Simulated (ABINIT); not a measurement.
# Ca2Sn (Fm-3m): G0W0 with and without spin-orbit coupling

Aim: spinor G0W0 for Ca2Sn (Fm-3m) beside the scalar-relativistic result.

Method: PBEsol and many-body steps on it, plane waves, in ABINIT 10.8.3.

This is a report of a sequence of runs, with most program output left out.

## (1) Set-up

The structure is cubic, space group Fm-3m (No. 225). The conventional cell has a = 7.561 Å, b = 7.561 Å, c = 7.561 Å, α = 90.00°, β = 90.00°, γ = 90.00°. Nearest to Ca lie 4 Sn at 3.27 Å. Nearest to Sn lie 8 Ca at 3.27 Å. Farther neighbours are not listed.

The cell and positions are those that the Materials Project relaxed with its own functionals (PBE, PBE+U or r2SCAN), kept fixed.

## (2) Empty states on the mesh, 2×2×2 mesh, 76 bands

This step: ABINIT 10.8.3; DFT, PBEsol, plane waves, norm-conserving pseudopotentials.

The sums over transitions need many empty states on a uniform mesh; this step solves for them.

Contents of run.abi:

```
acell 3*1.0 Angstrom
rprim 
  0.000000000000 3.780530860000 3.780530860000
  3.780530860000 0.000000000000 3.780530860000
  3.780530860000 3.780530860000 0.000000000000
ntypat 2
znucl 20 50
natom 3
typat 1 1 2
xred 
  0.750000000000 0.750000000000 0.750000000000
  0.250000000000 0.250000000000 0.250000000000
  0.000000000000 0.000000000000 0.000000000000
pp_dirpath "pseudos"
pseudos "Ca.upf, Sn.upf"
ecut 32
ngkpt 2 2 2
nshiftk 1
shiftk 0 0 0
kptopt 1
chksymbreak 0
iscf -2
irdden 1
istwfk *1
nband 76
nbdbuf 6
tolwfr 1e-09
nstep 60
prtvol 0
indata_prefix "in"
outdata_prefix "out"
tmpdata_prefix "tmp"
```

The run is started by

```console
OMP_NUM_THREADS=1 mpirun -n 4 abinit run.abi > log
```

Elapsed: 15 s, on 4 MPI ranks of Arm Neoverse V2, shared host; peak memory 0.32 GiB; 58 s of CPU time.

Numbers from this step:

```yaml
gap: 0.6313 eV
k_of_the_valence_top: 0.5, 0, 0
k_of_the_conduction_bottom: 0.5, 0.5, 0
least_direct_gap: 0.6953 eV
k_points_computed: 3
lowest_point_of_the_top_converged_band_above_the_valence_top: 28.51 eV
```

On this mesh the gap is 0.631 eV.

The density comes from a self-consistent run that is not shown.

## (3) Screening, 2×2×2 mesh, 70 bands, screening to 98 eV

The RPA dielectric matrix is built and inverted for each q.

This step: RPA screening on PBEsol, plane waves, norm-conserving pseudopotentials.

Changes to run.abi since step 2:

```diff
@@ -21,10 +21,11 @@
 chksymbreak 0
-iscf -2
-irdden 1
 istwfk *1
-nband 76
-nbdbuf 6
-tolwfr 1e-09
-nstep 60
-prtvol 0
+occopt 1
+irdwfk 1
+optdriver 3
+nband 70
+ecuteps 3.6
+inclvkb 0
+awtr 1
+symchi 1
 indata_prefix "in"
```

It took 4 s on 4 MPI ranks; peak memory 0.65 GiB; 16 s of CPU time.

Numbers from this step:

```
ε∞ with local fields, on this mesh, along the program's q direction : 33.87
the same without local fields                                       : 43.31
plasma frequency                                                    : 20.83 eV
plane waves in the screening matrix                                 : 259
```

Local fields lower ε∞ by 22 %. On a Γ-centred mesh this coarse the value itself is usually too large, while a short band sum pulls it down.

## (4) Scalar-relativistic

The self-energy is evaluated for the states that the input lists, and the levels follow from it, in one-shot runs by the linearised quasiparticle equation.

This step: G0W0 on PBEsol, plane waves, norm-conserving pseudopotentials.

Changes to run.abi since step 3:

```diff
@@ -24,8 +24,19 @@
 irdwfk 1
-optdriver 3
+optdriver 4
 nband 70
+gwcalctyp 0
+ecutsigx 32
+symsigma 1
+nkptgw 3
+kptgw 
+  0.5000000000 0.0000000000 0.0000000000
+  0.5000000000 0.5000000000 0.0000000000
+  0.0000000000 0.0000000000 0.0000000000
+bdgw 
+  16 19
+  16 19
+  15 20
 ecuteps 3.6
-inclvkb 0
-awtr 1
-symchi 1
+irdscr 1
+ppmodel 1
 indata_prefix "in"
```

The job ended after 5.8 s (4 MPI ranks; peak memory 0.82 GiB).

This step gave:

```yaml
g0w0_gap_on_the_points_computed: 1.125 eV
starting_gap_on_the_mesh: 0.6313 eV
k_of_the_valence_top: 0.5, 0, 0
k_of_the_conduction_bottom: 0.5, 0.5, 0
z_at_the_valence_top: 0.774
z_at_the_conduction_bottom: 0.782
least_direct_g0w0_gap_on_the_computed_points: 1.409 eV
```

The gap on the mesh goes from 0.63 eV to 1.13 eV, a correction of +0.49 eV.

## (5) Empty states on the mesh, 2×2×2 mesh, 154 bands

This step: DFT, PBEsol with spin-orbit coupling, plane waves, norm-conserving pseudopotentials.

Changes to run.abi since step 4:

```diff
@@ -16,2 +16,3 @@
 ecut 32
+nspinor 2
 ngkpt 2 2 2
@@ -21,22 +22,10 @@
 chksymbreak 0
+iscf -2
+irdden 1
 istwfk *1
-occopt 1
-irdwfk 1
-optdriver 4
-nband 70
-gwcalctyp 0
-ecutsigx 32
-symsigma 1
-nkptgw 3
-kptgw 
-  0.5000000000 0.0000000000 0.0000000000
-  0.5000000000 0.5000000000 0.0000000000
-  0.0000000000 0.0000000000 0.0000000000
-bdgw 
-  16 19
-  16 19
-  15 20
-ecuteps 3.6
-irdscr 1
-ppmodel 1
+nband 154
+nbdbuf 14
+tolwfr 1e-09
+nstep 60
+prtvol 0
 indata_prefix "in"
```

It took 87 s on 4 MPI ranks; peak memory 0.46 GiB; 5.8 min of CPU time.

Numbers from this step:

| Item | Value |
| --- | --- |
| gap | 0.5186 eV |
| k of the valence top | 0.5, 0, 0 |
| k of the conduction bottom | 0.5, 0.5, 0 |
| least direct gap | 0.5935 eV |
| k points computed | 3 |
| lowest point of the top converged band, above the valence top | 28.41 eV |

On this mesh the gap is 0.519 eV.

The density comes from a self-consistent run that is not shown, made with spin-orbit coupling and fully relativistic files.

## (6) Screening, 2×2×2 mesh, 140 bands, screening to 98 eV

This step: RPA screening on PBEsol with spin-orbit coupling, plane waves, norm-conserving pseudopotentials.

Changes to run.abi since step 5:

```diff
@@ -22,10 +22,11 @@
 chksymbreak 0
-iscf -2
-irdden 1
 istwfk *1
-nband 154
-nbdbuf 14
-tolwfr 1e-09
-nstep 60
-prtvol 0
+occopt 1
+irdwfk 1
+optdriver 3
+nband 140
+ecuteps 3.6
+inclvkb 0
+awtr 1
+symchi 1
 indata_prefix "in"
```

Wall time 18 s (4 MPI ranks); peak memory 1.5 GiB.

Numbers from this step:

```
ε∞ with local fields, on this mesh, along the program's q direction : 36.77
the same without local fields                                       : 46.98
plasma frequency                                                    : 20.83 eV
plane waves in the screening matrix                                 : 259
```

## (7) With spin-orbit coupling

This step: G0W0 on PBEsol with spin-orbit coupling, plane waves, norm-conserving pseudopotentials.

Changes to run.abi since step 6:

```diff
@@ -25,8 +25,19 @@
 irdwfk 1
-optdriver 3
+optdriver 4
 nband 140
+gwcalctyp 0
+ecutsigx 32
+symsigma 0
+nkptgw 3
+kptgw 
+  0.5000000000 0.0000000000 0.0000000000
+  0.5000000000 0.5000000000 0.0000000000
+  0.0000000000 0.0000000000 0.0000000000
+bdgw 
+  31 38
+  31 38
+  31 40
 ecuteps 3.6
-inclvkb 0
-awtr 1
-symchi 1
+irdscr 1
+ppmodel 1
 indata_prefix "in"
```

It took 57 s on 4 MPI ranks; peak memory 1.8 GiB; 3.8 min of CPU time.

This step gave:

- G0W0 gap on the points computed: 0.988 eV
- starting gap on the mesh: 0.5186 eV
- k of the valence top: 0.5, 0, 0
- k of the conduction bottom: 0.5, 0.5, 0
- Z at the valence top: 0.774
- Z at the conduction bottom: 0.782
- least direct G0W0 gap on the computed points: 1.296 eV

Against G0W0 in ABINIT (2×2×2 mesh, 70 bands, screening to 98 eV, Godby-Needs plasmon pole), the gap moves by −0.137 eV.

## (8) Side by side

Times are wall times on 4 MPI ranks of Arm Neoverse V2, shared host, good to a factor of about two. A run's time includes the screening step that it read.

| run | mesh | bands | screening cutoff (eV) | DFT gap (eV) | gap on the mesh (eV) | direct (eV) | ε∞ used | time |
| --- | --- | --- | --- | --- | --- | --- | --- | --- |
| scalar-relativistic | 2×2×2 | 70 | 98 | 0.631 | 1.125 | 1.409 | 33.87 | 9.8 s |
| with spin-orbit coupling | 2×2×2 | 140 | 98 | 0.519 | 0.988 | 1.296 | 36.77 | 76 s |

## (9) What came out

```yaml
scalar_relativistic: 1.125 eV
with_spin_orbit_coupling: 0.988 eV
known_limits: not at the basis limit; exchange with frozen shells missing; mesh may overstate the screening; screening head approximate; no spin-orbit coupling in some runs; coarse k mesh
```

**Reading.** With spin-orbit coupling: −0.137 eV against scalar-relativistic, −0.113 eV of it in the start. Bands and cutoff are finite, so the gap is not at the basis limit. The miss can reach some tenths of an eV and take either sign; the mesh is an error of its own. The 2×2×2 mesh is coarse for this cell, which bears on the long-range parts of exchange and screening. The norm-conserving file of at least one element keeps a d shell over frozen s and p shells of the same row. Exchange with those shells is missing from the self-energy, an error of 0.3 to 0.9 eV in cases checked, whose sign depends on which edge lies on those atoms. The RPA ε∞ on this mesh reaches over 25; with a narrow direct gap a coarse mesh can overstate it, and the correction is then too small. The long-wavelength limit of the screening leaves out the non-local commutator, which shifts ε∞.

[Paths, hosts, dates, memory and timing lines, banners, echoed tables and standing remarks are left out of the program output.]

[Logs are printed without paths, hosts, clocks, repeated set-up lines and the standing remarks that a program may print on its own settings, such as how far it seeks lower states.]

[Runs of the session that timed out or met a known fault of the program may be left out.]

[Hosts, paths, dates, database ids (printed as entryN), source tags and the programs' standing remarks are cut or masked in the printed files.]

[G0W0 gaps are taken among the corrected bands and points alone; a level outside them can change the order at an edge.]

[Where the unnamed code stands beside ABINIT at settings called matched, ABINIT's density can come from a denser mesh and the files from another edition; pairs whose starting gaps differed by over 0.03 eV were left out, so agreement reads better than it is.]
